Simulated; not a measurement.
# O_i (6-fold void) (−2) in a 72-atom cell of ZnO (P6_3mc)

Aim: the structure, spin and electronic states of O_i (6-fold void) in ZnO (P6_3mc) with charge −2. The model is a cell of 72 host atoms with 1 O put in.

Method: plane-wave PAW DFT, r2SCAN; relaxation and single points of a defect supercell at fixed charge in a uniform background.

## 1. Starting point

The cell holds 73 atoms: 36 Zn and 37 O. Its edges and angles: a = 9.705 Å, b = 9.705 Å, c = 10.424 Å, α = 90.0°, β = 90.0°, γ = 120.0°. It derives from ZnO (space group P6_3mc). Nearest the centre at fractional (0.719, 0.772, 0.345): O73 at 0.00 Å, Zn70 at 1.89 Å, O68 at 1.89 Å, O67 at 1.90 Å, O43 at 1.90 Å, Zn65 at 1.90 Å, Zn41 at 1.90 Å, Zn62 at 2.92 Å. The cell carries charge −2.

Known beforehand: the electronic dielectric constant, (5.30, 5.30, 5.34), and the static one, (10.07, 10.07, 10.93), from a response run on this crystal (DFPT, PBEsol) at that run's own cell.

The cell's shortest repeat is 9.7 Å.

## 2. Geometry, r2SCAN

Each atom starts 0.05 Å or so off its site in a random direction: a symmetric start keeps its symmetry, and would miss off-centre moves and Jahn–Teller distortions. Forces are taken at one point at (¼, ¼, ¼). The cell holds 2 electrons more than the neutral one, with a uniform background that keeps it neutral on the whole.

qm2.relax/input.yaml

```yaml
crystal:
  lattice:
    - [9.70468648, 0.0, 0.0]
    - [-4.85234324, 8.40450503, 0.0]
    - [0.0, 0.0, 10.424417]
  atoms:
    - { symbol: Zn, position: [0.22222222, 0.11111111, 0.25020876] }
    - { symbol: Zn, position: [0.11111111, 0.22222222, 0.00020876] }
    - { symbol: O, position: [0.22222222, 0.11111111, 0.43994624] }
    - { symbol: O, position: [0.11111111, 0.22222222, 0.18994624] }
    - { symbol: Zn, position: [0.22222222, 0.11111111, 0.75020876] }
    - { symbol: Zn, position: [0.11111111, 0.22222222, 0.50020876] }
    - { symbol: O, position: [0.22222222, 0.11111111, 0.93994624] }
    - { symbol: O, position: [0.11111111, 0.22222222, 0.68994624] }
    - { symbol: Zn, position: [0.22222222, 0.44444444, 0.25020876] }
    - { symbol: Zn, position: [0.11111111, 0.55555556, 0.00020876] }
    - { symbol: O, position: [0.22222222, 0.44444444, 0.43994624] }
    - { symbol: O, position: [0.11111111, 0.55555556, 0.18994624] }
    - { symbol: Zn, position: [0.22222222, 0.44444444, 0.75020876] }
    - { symbol: Zn, position: [0.11111111, 0.55555556, 0.50020876] }
    - { symbol: O, position: [0.22222222, 0.44444444, 0.93994624] }
    - { symbol: O, position: [0.11111111, 0.55555556, 0.68994624] }
    - { symbol: Zn, position: [0.22222222, 0.77777778, 0.25020876] }
    - { symbol: Zn, position: [0.11111111, 0.88888889, 0.00020876] }
    - { symbol: O, position: [0.22222222, 0.77777778, 0.43994624] }
    - { symbol: O, position: [0.11111111, 0.88888889, 0.18994624] }
    - { symbol: Zn, position: [0.22222222, 0.77777778, 0.75020876] }
    - { symbol: Zn, position: [0.11111111, 0.88888889, 0.50020876] }
    - { symbol: O, position: [0.22222222, 0.77777778, 0.93994624] }
    - { symbol: O, position: [0.11111111, 0.88888889, 0.68994624] }
    - { symbol: Zn, position: [0.55555556, 0.11111111, 0.25020876] }
    - { symbol: Zn, position: [0.44444444, 0.22222222, 0.00020876] }
    - { symbol: O, position: [0.55555556, 0.11111111, 0.43994624] }
    - { symbol: O, position: [0.44444444, 0.22222222, 0.18994624] }
    - { symbol: Zn, position: [0.55555556, 0.11111111, 0.75020876] }
    - { symbol: Zn, position: [0.44444444, 0.22222222, 0.50020876] }
    - { symbol: O, position: [0.55555556, 0.11111111, 0.93994624] }
    - { symbol: O, position: [0.44444444, 0.22222222, 0.68994624] }
    - { symbol: Zn, position: [0.55555556, 0.44444444, 0.25020876] }
    - { symbol: Zn, position: [0.44444444, 0.55555556, 0.00020876] }
    - { symbol: O, position: [0.55555556, 0.44444444, 0.43994624] }
    - { symbol: O, position: [0.44444444, 0.55555556, 0.18994624] }
    - { symbol: Zn, position: [0.55555556, 0.44444444, 0.75020876] }
    - { symbol: Zn, position: [0.44444444, 0.55555556, 0.50020876] }
    - { symbol: O, position: [0.55555556, 0.44444444, 0.93994624] }
    - { symbol: O, position: [0.44444444, 0.55555556, 0.68994624] }
    - { symbol: Zn, position: [0.55555556, 0.77777778, 0.25020876] }
    - { symbol: Zn, position: [0.44444444, 0.88888889, 0.00020876] }
    - { symbol: O, position: [0.55555556, 0.77777778, 0.43994624] }
    - { symbol: O, position: [0.44444444, 0.88888889, 0.18994624] }
    - { symbol: Zn, position: [0.55555556, 0.77777778, 0.75020876] }
    - { symbol: Zn, position: [0.44444444, 0.88888889, 0.50020876] }
    - { symbol: O, position: [0.55555556, 0.77777778, 0.93994624] }
    - { symbol: O, position: [0.44444444, 0.88888889, 0.68994624] }
    - { symbol: Zn, position: [0.88888889, 0.11111111, 0.25020876] }
    - { symbol: Zn, position: [0.77777778, 0.22222222, 0.00020876] }
    - { symbol: O, position: [0.88888889, 0.11111111, 0.43994624] }
    - { symbol: O, position: [0.77777778, 0.22222222, 0.18994624] }
    - { symbol: Zn, position: [0.88888889, 0.11111111, 0.75020876] }
    - { symbol: Zn, position: [0.77777778, 0.22222222, 0.50020876] }
    - { symbol: O, position: [0.88888889, 0.11111111, 0.93994624] }
    - { symbol: O, position: [0.77777778, 0.22222222, 0.68994624] }
    - { symbol: Zn, position: [0.88888889, 0.44444444, 0.25020876] }
    - { symbol: Zn, position: [0.77777778, 0.55555556, 0.00020876] }
    - { symbol: O, position: [0.88888889, 0.44444444, 0.43994624] }
    - { symbol: O, position: [0.77777778, 0.55555556, 0.18994624] }
    - { symbol: Zn, position: [0.88888889, 0.44444444, 0.75020876] }
    - { symbol: Zn, position: [0.77777778, 0.55555556, 0.50020876] }
    - { symbol: O, position: [0.88888889, 0.44444444, 0.93994624] }
    - { symbol: O, position: [0.77777778, 0.55555556, 0.68994624] }
    - { symbol: Zn, position: [0.88888889, 0.77777778, 0.25020876] }
    - { symbol: Zn, position: [0.77777778, 0.88888889, 0.00020876] }
    - { symbol: O, position: [0.88888889, 0.77777778, 0.43994624] }
    - { symbol: O, position: [0.77777778, 0.88888889, 0.18994624] }
    - { symbol: Zn, position: [0.88888889, 0.77777778, 0.75020876] }
    - { symbol: Zn, position: [0.77777778, 0.88888889, 0.50020876] }
    - { symbol: O, position: [0.88888889, 0.77777778, 0.93994624] }
    - { symbol: O, position: [0.77777778, 0.88888889, 0.68994624] }
    - { symbol: O, position: [0.719085, 0.771503, 0.345078] }
  host:
    repeats: [3, 3, 2]
    atoms:
      - { symbol: Zn, position: [0.66666667, 0.33333333, 0.50041752] }
      - { symbol: Zn, position: [0.33333333, 0.66666667, 0.00041752] }
      - { symbol: O, position: [0.66666667, 0.33333333, 0.87989248] }
      - { symbol: O, position: [0.33333333, 0.66666667, 0.37989248] }
total_charge: -2
basis:
  ecutwfc: 500
  xc_grid: 2
hamiltonian:
  xc: r2scan
  pseudopotentials: { kind: paw, paw: { folder: soft_1 } }
kpoints:
  mp_grid: { grid: [1, 1, 1], shift: [0.25, 0.25, 0.25] }
scf:
  occupations: { method: fixed }
  max_iter: 80
output:
  forces: true
  charged_corrections:
    epsilon: [5.3, 5.3, 5.34]
    static_epsilon: [10.07, 10.07, 10.93]
    defect_position: [0.719085, 0.771503, 0.345078]
relax:
  f_tol: 0.02
  max_steps: 80
  random_displacement: { amplitude: 0.05, seed: 3950 }
checkpoint:
  write: "../qm2.relax.run"
  compress: false
  write_wavefunctions: true
  write_every: 100000
```

On the command line:

```
$ dft run input.yaml --threads 4 --pin off --max-ram 15073MiB --backend cpu --events-out ev --progress --plain --runs-dir out
```

Numbers of over 12 decimals in the logs are rounded to 6 here.

The log of the run:

```text
[... repeated set-up lines and file paths are left out, and long positions are rounded to six places ...]
Engine: dft, aarch64-unknown-linux-gnu
Pseudopotentials: kind: paw
Pseudopotential: Zn, paw, valence charge 12, recommended cutoff 500 eV (meta_gga), soft_1/Zn.paw
Pseudopotential: O, paw, valence charge 6, recommended cutoff 500 eV (meta_gga), soft_1/O.paw
Functional definition: r2SCAN
  parameter k0 = 0.174
  parameter k1 = 0.065
  parameter a1 = 4.9479
  exchange = r2scan_x(k0 = k0, k1 = k1, a1 = a1)
  correlation = r2scan_c
Crystal: 73 atoms, lattice volume = 850.248 Å³
Basis set: ecut = 500 eV, 21561 PW (Γ), exchange–correlation on 144×144×160 points (8 copies of the dense FFT grid, shifted against one another)
Bands: 401, of which v1, the nominal top of the filled ones, is band 328 counted from 1 (327 counted from 0)
Symmetry: 1 space group operations
k-points: 1
Non-local potential: Zn, projectors of the file, l = 0: 2, l = 1: 2, l = 2: 3, l = 3: 1
Non-local potential: O, projectors of the file, l = 0: 2, l = 1: 2, l = 2: 1
PAW form: soft (Blöchl's): semilocal exchange-correlation on the pseudo side does not see the compensation charge
PAW frozen core: Zn, regenerated for the run's functional (the file was generated under x = pbe(κ = 0.804, μ = 0.219515), c = pbe(β = 0.066725))
PAW frozen core: O, regenerated for the run's functional (the file was generated under x = pbe(κ = 0.804, μ = 0.219515), c = pbe(β = 0.066725))
PAW one-centre angular grid: Zn, 590 points (default); XC on 160 Gauss nodes
PAW one-centre angular grid: O, 302 points (default); XC on 160 Gauss nodes
Initial density: superposition of atomic densities (chi_scale 0.1, normalization cell, long waves kept (reshape's long-wave potential 0.41 eV rms))
Initial wavefunctions: pseudopotential atomic-orbital guess
Functional: x = r2scan, c = r2scan; τ floored in thin density (d = 2e-4 eV/Å³)
SCF iter   1: F=—  HF=-140771.661063 eV  |F-HF|=—  |Δ(HF+E_count)|=         —  Δρ=1.16e-1  dr2=7.86e1  dr2_τ=1.90e0  ethr=3.10e-3  ⟨swp⟩=5.0  Hψ=1465  notcnv=0  defer=71
preconditioner: auto → Resta (q_TF=auto, 2.613 Å⁻¹)  ε∞=5.9  [insulator: Δε(μ)=0.236 eV  Ē_g=14.706 eV  n_scr=242 (ndim 8)  ℏωp=32.6 eV  f_vac=0.000  ε∞_Penn≈5.9]
SCF iter   2: F=—  HF=-140762.071730 eV  |F-HF|=—  |Δ(HF+E_count)|=    9.59e0  Δρ=5.48e-2  dr2=2.68e1  dr2_τ=2.55e0  ethr=3.10e-3  ⟨swp⟩=3.0  Hψ=777  notcnv=0  defer=70
SCF iter   3: F=—  HF=-140758.406989 eV  |F-HF|=—  |Δ(HF+E_count)|=    3.66e0  Δρ=3.03e-2  dr2=9.56e0  dr2_τ=8.20e-1  ethr=3.10e-3  ⟨swp⟩=4.0  Hψ=778  notcnv=0  defer=69
SCF iter   4: F=—  HF=-140758.728527 eV  |F-HF|=—  |Δ(HF+E_count)|=   3.22e-1  Δρ=2.53e-2  dr2=6.72e0  dr2_τ=3.76e-1  ethr=1.46e-3  ⟨swp⟩=2.0  Hψ=733  notcnv=0  defer=70
SCF iter   5: F=—  HF=-140758.297169 eV  |F-HF|=—  |Δ(HF+E_count)|=   4.31e-1  Δρ=1.53e-2  dr2=2.75e0  dr2_τ=3.65e-2  ethr=1.02e-3  ⟨swp⟩=2.0  Hψ=440  notcnv=0  defer=70
SCF iter   6: F=—  HF=-140758.336460 eV  |F-HF|=—  |Δ(HF+E_count)|=   3.93e-2  Δρ=1.11e-2  dr2=2.15e0  dr2_τ=9.31e-2  ethr=4.19e-4  ⟨swp⟩=2.0  Hψ=339  notcnv=0  defer=71
SCF iter   7: F=—  HF=-140758.293466 eV  |F-HF|=—  |Δ(HF+E_count)|=   4.30e-2  Δρ=7.89e-3  dr2=1.01e0  dr2_τ=9.26e-3  ethr=3.28e-4  ⟨swp⟩=2.0  Hψ=439  notcnv=0  defer=67
SCF iter   8: F=—  HF=-140758.262695 eV  |F-HF|=—  |Δ(HF+E_count)|=   3.08e-2  Δρ=1.46e-3  dr2=2.53e-2  dr2_τ=3.75e-3  ethr=1.53e-4  ⟨swp⟩=2.0  Hψ=339  notcnv=0  defer=70
SCF iter   9: F=—  HF=-140758.261442 eV  |F-HF|=—  |Δ(HF+E_count)|=   1.25e-3  Δρ=6.81e-4  dr2=6.03e-3  dr2_τ=3.55e-4  ethr=3.86e-6  ⟨swp⟩=2.0  Hψ=628  notcnv=0  defer=71
SCF iter  10: F=—  HF=-140758.262115 eV  |F-HF|=—  |Δ(HF+E_count)|=   6.73e-4  Δρ=2.82e-4  dr2=5.88e-4  dr2_τ=2.69e-5  ethr=9.19e-7  ⟨swp⟩=2.0  Hψ=626  notcnv=0  defer=67
SCF iter  11: F=—  HF=-140758.262137 eV  |F-HF|=—  |Δ(HF+E_count)|=   2.16e-5  Δρ=3.47e-4  dr2=1.61e-3  dr2_τ=5.19e-5  ethr=8.96e-8  ⟨swp⟩=2.0  Hψ=662  notcnv=0  defer=67
SCF iter  12: F=—  HF=-140758.262080 eV  |F-HF|=—  |Δ(HF+E_count)|=   5.63e-5  Δρ=1.65e-4  dr2=4.38e-4  dr2_τ=5.47e-6  ethr=8.96e-8  ⟨swp⟩=2.0  Hψ=626  notcnv=0  defer=67
SCF iter  13: F=-140758.262063 eV  HF=-140758.262065 eV  |F-HF|=2.24e-6  |Δ(HF+E_count)|=   1.52e-5  Δρ=2.37e-5  dr2=2.71e-6  dr2_τ=6.71e-7  ethr=1.52e-9  ⟨swp⟩=3.0  Hψ=1398  notcnv=0
SCF 1 converged in 13 iterations: F = -140758.262063 eV  dr2 = 2.71e-6
  greatest PAW one-centre occupation: 0.989 electrons in one spin orbital (limit 2), on the Zn atom at site 69 (counted from 0), in its partial waves of l = 2
relax step   1: F+E_penalty+E_count = -140758.26206294 eV  Δ(F+E_penalty+E_count) = +0.000e0 eV  max|allowed force component| = 6.502e0 eV/Å  Δτ_max = 0.0000 Å  (13 SCF iters, dr2 threshold 1.00e-5 eV, accepted)
[... the SCF cycles and remarks between the steps are left out from here to the last step ...]
relax step   2: F+E_penalty+E_count = -140762.22696071 eV  Δ(F+E_penalty+E_count) = -3.965e0 eV  max|allowed force component| = 3.747e0 eV/Å  Δτ_max = 0.1845 Å  (10 SCF iters, dr2 threshold 1.00e-4 eV, accepted)
relax step   3: F+E_penalty+E_count = -140764.75438269 eV  Δ(F+E_penalty+E_count) = -2.527e0 eV  max|allowed force component| = 1.451e0 eV/Å  Δτ_max = 0.1948 Å  (7 SCF iters, dr2 threshold 1.00e-4 eV, accepted)
relax step   4: F+E_penalty+E_count = -140765.41810457 eV  Δ(F+E_penalty+E_count) = -6.637e-1 eV  max|allowed force component| = 9.958e-1 eV/Å  Δτ_max = 0.2000 Å  (7 SCF iters, dr2 threshold 1.00e-4 eV, accepted)
relax step   5: F+E_penalty+E_count = -140765.67893327 eV  Δ(F+E_penalty+E_count) = -2.608e-1 eV  max|allowed force component| = 1.622e-1 eV/Å  Δτ_max = 0.2000 Å  (7 SCF iters, dr2 threshold 1.00e-4 eV, accepted)
relax step   6: F+E_penalty+E_count = -140765.69459450 eV  Δ(F+E_penalty+E_count) = -1.566e-2 eV  max|allowed force component| = 3.460e-2 eV/Å  Δτ_max = 0.0935 Å  (8 SCF iters, dr2 threshold 1.64e-6 eV, accepted)
SCF iter   1: F=—  HF=-140765.688578 eV  |F-HF|=—  |Δ(HF+E_count)|=         —  Δρ=1.21e-3  dr2=5.56e-3  dr2_τ=5.08e-2  ethr=8.41e-6  ⟨swp⟩=5.0  Hψ=914  notcnv=0  defer=71
SCF iter   2: F=—  HF=-140765.694683 eV  |F-HF|=—  |Δ(HF+E_count)|=   6.11e-3  Δρ=6.20e-4  dr2=1.27e-3  dr2_τ=6.93e-5  ethr=8.48e-7  ⟨swp⟩=2.0  Hψ=744  notcnv=0  defer=71
SCF iter   3: F=—  HF=-140765.694793 eV  |F-HF|=—  |Δ(HF+E_count)|=   1.09e-4  Δρ=1.76e-4  dr2=1.57e-4  dr2_τ=2.14e-5  ethr=1.93e-7  ⟨swp⟩=2.0  Hψ=632  notcnv=0  defer=70
SCF iter   4: F=—  HF=-140765.694831 eV  |F-HF|=—  |Δ(HF+E_count)|=   3.84e-5  Δρ=5.59e-5  dr2=1.94e-5  dr2_τ=2.24e-6  ethr=2.39e-8  ⟨swp⟩=2.0  Hψ=632  notcnv=0  defer=67
SCF iter   5: F=—  HF=-140765.695539 eV  |F-HF|=—  |Δ(HF+E_count)|=   7.08e-4  Δρ=2.39e-5  dr2=4.14e-6  dr2_τ=1.38e-7  ethr=2.95e-9  ⟨swp⟩=2.0  Hψ=632  notcnv=0  defer=67
SCF iter   6: F=—  HF=-140765.695540 eV  |F-HF|=—  |Δ(HF+E_count)|=   1.20e-6  Δρ=1.39e-5  dr2=1.38e-6  dr2_τ=9.39e-8  ethr=6.31e-10  ⟨swp⟩=2.0  Hψ=632  notcnv=0  defer=67
SCF iter   7: F=-140765.695540 eV  HF=-140765.695540 eV  |F-HF|=4.45e-9  |Δ(HF+E_count)|=   4.14e-7  Δρ=3.58e-6  dr2=7.83e-8  dr2_τ=4.16e-9  ethr=1.52e-11  ⟨swp⟩=3.0  Hψ=1556  notcnv=0
SCF 7 converged in 7 iterations: F = -140765.695540 eV  dr2 = 7.83e-8
relax step   7: F+E_penalty+E_count = -140765.69553963 eV  Δ(F+E_penalty+E_count) = -9.451e-4 eV  max|allowed force component| = 5.958e-3 eV/Å  Δτ_max = 0.0197 Å  (7 SCF iters, accepted)
NSCF: frozen V_eff on 1 k-points
the band table was solved once a step of the walk had ended and its energy, with any forces and stress, was formed, with the checks that follow a solve (1543 applications of the Hamiltonian). They found nothing against the state; [...]
iter 1 solved again at ethr=1.20e-11 eV; its pass at ethr=3.10e-3 eV (dr2=7.85e-8 eV) is discarded
SCF iter   1: F=—  HF=-140765.695540 eV  |F-HF|=—  |Δ(HF+E_count)|=         —  Δρ=3.58e-6  dr2=7.83e-8  dr2_τ=4.17e-9  ethr=1.20e-11  ⟨swp⟩=1.0  Hψ=1116  notcnv=0
SCF iter   2: F=-140765.695540 eV  HF=-140765.695540 eV  |F-HF|=1.46e-10  |Δ(HF+E_count)|=   1.60e-8  Δρ=2.07e-6  dr2=3.37e-8  dr2_τ=1.36e-9  ethr=1.19e-11  ⟨swp⟩=3.0  Hψ=1027  notcnv=0
SCF 8 converged in 2 iterations: F = -140765.695540 eV  dr2 = 3.37e-8
NSCF: frozen V_eff on 1 k-points
the band table was solved once a step of the walk had ended and its energy, with any forces and stress, was formed, with the checks that follow a solve (1124 applications of the Hamiltonian). They found nothing against the state; [...]
SCF converged after 2 iterations
Free energy (F): -140765.695540 eV
Harris-Foulkes:  -140765.695540 eV  (|F-HF|=1.46e-10)
Internal energy: -140765.695540 eV  (E = F + TS)
E sigma→0 (E₀):  -140765.695540 eV
Fermi energy:    7.779412 eV
--- Per-component energies (eV) ---
  E_band       = 929.100044
  E_kinetic    = 11545.382936
  E_local      = -80301.597244  (includes V_loc(G=0)·N_el)
  E_nonlocal   = 31884.666129
  E_hartree    = 30307.263480
  E_xc         = -5137.220881
  E_vxc        = -5618.234867  (∫ρ·V_xc dr)
  E_paw        = -75181.112846  (= ΣΔE_a)
  E_vpaw       = -17526.796235  (= ΣTr[D̂ρ^β])
  E_aug_tail   = 0.011967  (compensation charges beyond the density's cutoff)
  E_vtau       = 331.143838  (kinetic-family band-sum trace: ∫τ·v_τ [+ j·A + Jᵃ·Aᵃ] dr)
  E_ewald      = -53875.333052
  E_core_change = -7.756029  (= ΣΔE_core)
  E_smearing   = -0.000000  (= −TS)
  E_closure    = 0.000000  (closes the sum)
  E_deformation_potential = -28.489921  (in the stress; not in F)
  Σ components = -140765.695540   (vs F -140765.695540, Δ=0.00e0)
--- Forces (eV/Å), atoms counted from 1 ---
  atom   1  Zn     0.00043881     0.00049045     0.00017241
  atom   2  Zn    -0.00023730    -0.00083466     0.00064138
  [... 35 atoms left out ...]
  atom  38  Zn     0.00010924     0.00090974    -0.00037338
  [... 2 atoms left out ...]
  atom  41  Zn     0.00269787    -0.00072596     0.00106451
  [... 1 atom left out ...]
  atom  43  O      0.00266099     0.00139566    -0.00173792
  [... 16 atoms left out ...]
  atom  60  O      0.00220276    -0.00123530    -0.00169051
  [... 1 atom left out ...]
  atom  62  Zn     0.00044160    -0.00083767     0.00081738
  [... 2 atoms left out ...]
  atom  65  Zn    -0.00314441     0.00022001     0.00101020
  [... 1 atom left out ...]
  atom  67  O     -0.00232881     0.00082770    -0.00251089
  atom  68  O     -0.00037744    -0.00017880     0.00028464
  [... 1 atom left out ...]
  atom  70  Zn     0.00027608     0.00091058     0.00341798
  [... 2 atoms left out ...]
  atom  73  O     -0.00121656    -0.00267760    -0.00584473
  max |Σ_I F_I| component: 1.07e-2 eV/Å
--- Charged-cell corrections in eV (Makov–Payne, q = -2.000 e, ε = [10.070, 10.070, 10.930]) ---
  F (periodic)     = -140765.695540  (uncorrected; the corrections below are reported, never added to it)
  E_corr1          = +0.837245  (monopole, q²α_M/2ε̄L, of the cell on which ε is isotropic)
  F Makov-Payne    = -140764.858295  (F + E_corr1; no measured alignment; for a localised charge, not one spread in a band: unchecked)
  no potential alignment in this run, which stands beside a crystal: run the host's input off dft write-host-input, and read the two finished runs by dft place-levels (neither reads a slab, a wire or a sheet, whose cell leaves a vacuum)
--- Band table (eV) ---
  k-point 0: bands = ["-12.1055", "-11.9982", "-11.9070", "-11.8985", [... 393 left out ...] "17.8183", "17.9060", "18.0188", "18.1652"]
--- Relaxed structure (7 steps of the walk, 7 accepted, 0 SCFs on fresh bases) ---
  F+E_penalty+E_count = -140765.69553963 eV   max|allowed force component| = 5.958e-3 eV/Å
  atoms:
    - { symbol: Zn, position: [0.222672, 0.111325, 0.250242] }
    - { symbol: Zn, position: [0.109030, 0.225093, 0.001423] }
    [... 35 atoms left out ...]
    - { symbol: Zn, position: [0.459473, 0.564402, 0.487613] }
    [... 2 atoms left out ...]
    - { symbol: Zn, position: [0.562191, 0.772114, 0.255012] }
    [... 1 atom left out ...]
    - { symbol: O, position: [0.541615, 0.792429, 0.460394] }
    [... 16 atoms left out ...]
    - { symbol: O, position: [0.785053, 0.548718, 0.174239] }
    [... 1 atom left out ...]
    - { symbol: Zn, position: [0.770305, 0.563526, 0.488356] }
    [... 2 atoms left out ...]
    - { symbol: Zn, position: [0.875116, 0.771633, 0.255624] }
    [... 1 atom left out ...]
    - { symbol: O, position: [0.915470, 0.791736, 0.460539] }
    - { symbol: O, position: [0.785448, 0.904944, 0.173381] }
    [... 1 atom left out ...]
    - { symbol: Zn, position: [0.769709, 0.874326, 0.487468] }
    [... 2 atoms left out ...]
    - { symbol: O, position: [0.666350, 0.668186, 0.339156] }
```

Elapsed: 4.1 min, on 4 threads of Arm Neoverse V2, shared host; peak memory 2.9 GiB.

Relaxation path:

| step | energy less that of the first step (eV) | largest force component (eV/Å) |
| --- | --- | --- |
| 1 | 0.0000 | 6.5020 |
| 2 | -3.9649 | 3.7466 |
| 3 | -6.4923 | 1.4512 |
| 4 | -7.1560 | 0.9958 |
| 5 | -7.4169 | 0.1622 |
| 6 | -7.4325 | 0.0346 |
| 7 | -7.4335 | 0.0060 |

The atoms that moved most (Å, from the sites as typed, ahead of the random displacement, the mean shift of all atoms taken out):

| atom | dx | dy | dz | length |
| --- | --- | --- | --- | --- |
| O73 | -0.004 | -0.864 | -0.058 | 0.866 |
| O43 | -0.200 | 0.128 | 0.217 | 0.322 |
| O67 | 0.196 | 0.122 | 0.218 | 0.318 |
| O35 | -0.001 | -0.212 | 0.215 | 0.302 |
| O68 | 0.003 | 0.140 | -0.169 | 0.219 |
| O36 | -0.109 | -0.052 | -0.167 | 0.206 |
| O60 | 0.110 | -0.053 | -0.160 | 0.201 |
| Zn46 | -0.126 | 0.086 | 0.115 | 0.191 |

The largest force component ends at 0.0060 eV/Å, within the tolerance of 0.02 eV/Å. The energy fell by 7.43 eV, counted from the randomly displaced start.

Neighbours of O73 at the end:

| atom | distance (Å) |
| --- | --- |
| Zn41 | 1.957 |
| Zn65 | 1.959 |
| Zn33 | 1.961 |
| Zn70 | 2.322 |
| Zn38 | 2.328 |
| Zn62 | 2.344 |
| O43 | 2.445 |
| O67 | 2.446 |
| O35 | 2.448 |

(Part 1 of 2 ends here.)

[Logs are printed without paths, hosts, clocks, repeated set-up lines and the standing remarks that a program may print on its own settings, such as how far it seeks lower states.]

[Hosts, paths, dates, database ids (printed as entryN), source tags and the programs' standing remarks are cut or masked in the printed files.]

[A defect's name tells the site on which it was built; relaxed atoms can leave that site.]

[For some hosts the program warned that the k-mesh of the response run may be too coarse for force constants and the static dielectric constant; such warnings are not shown here.]
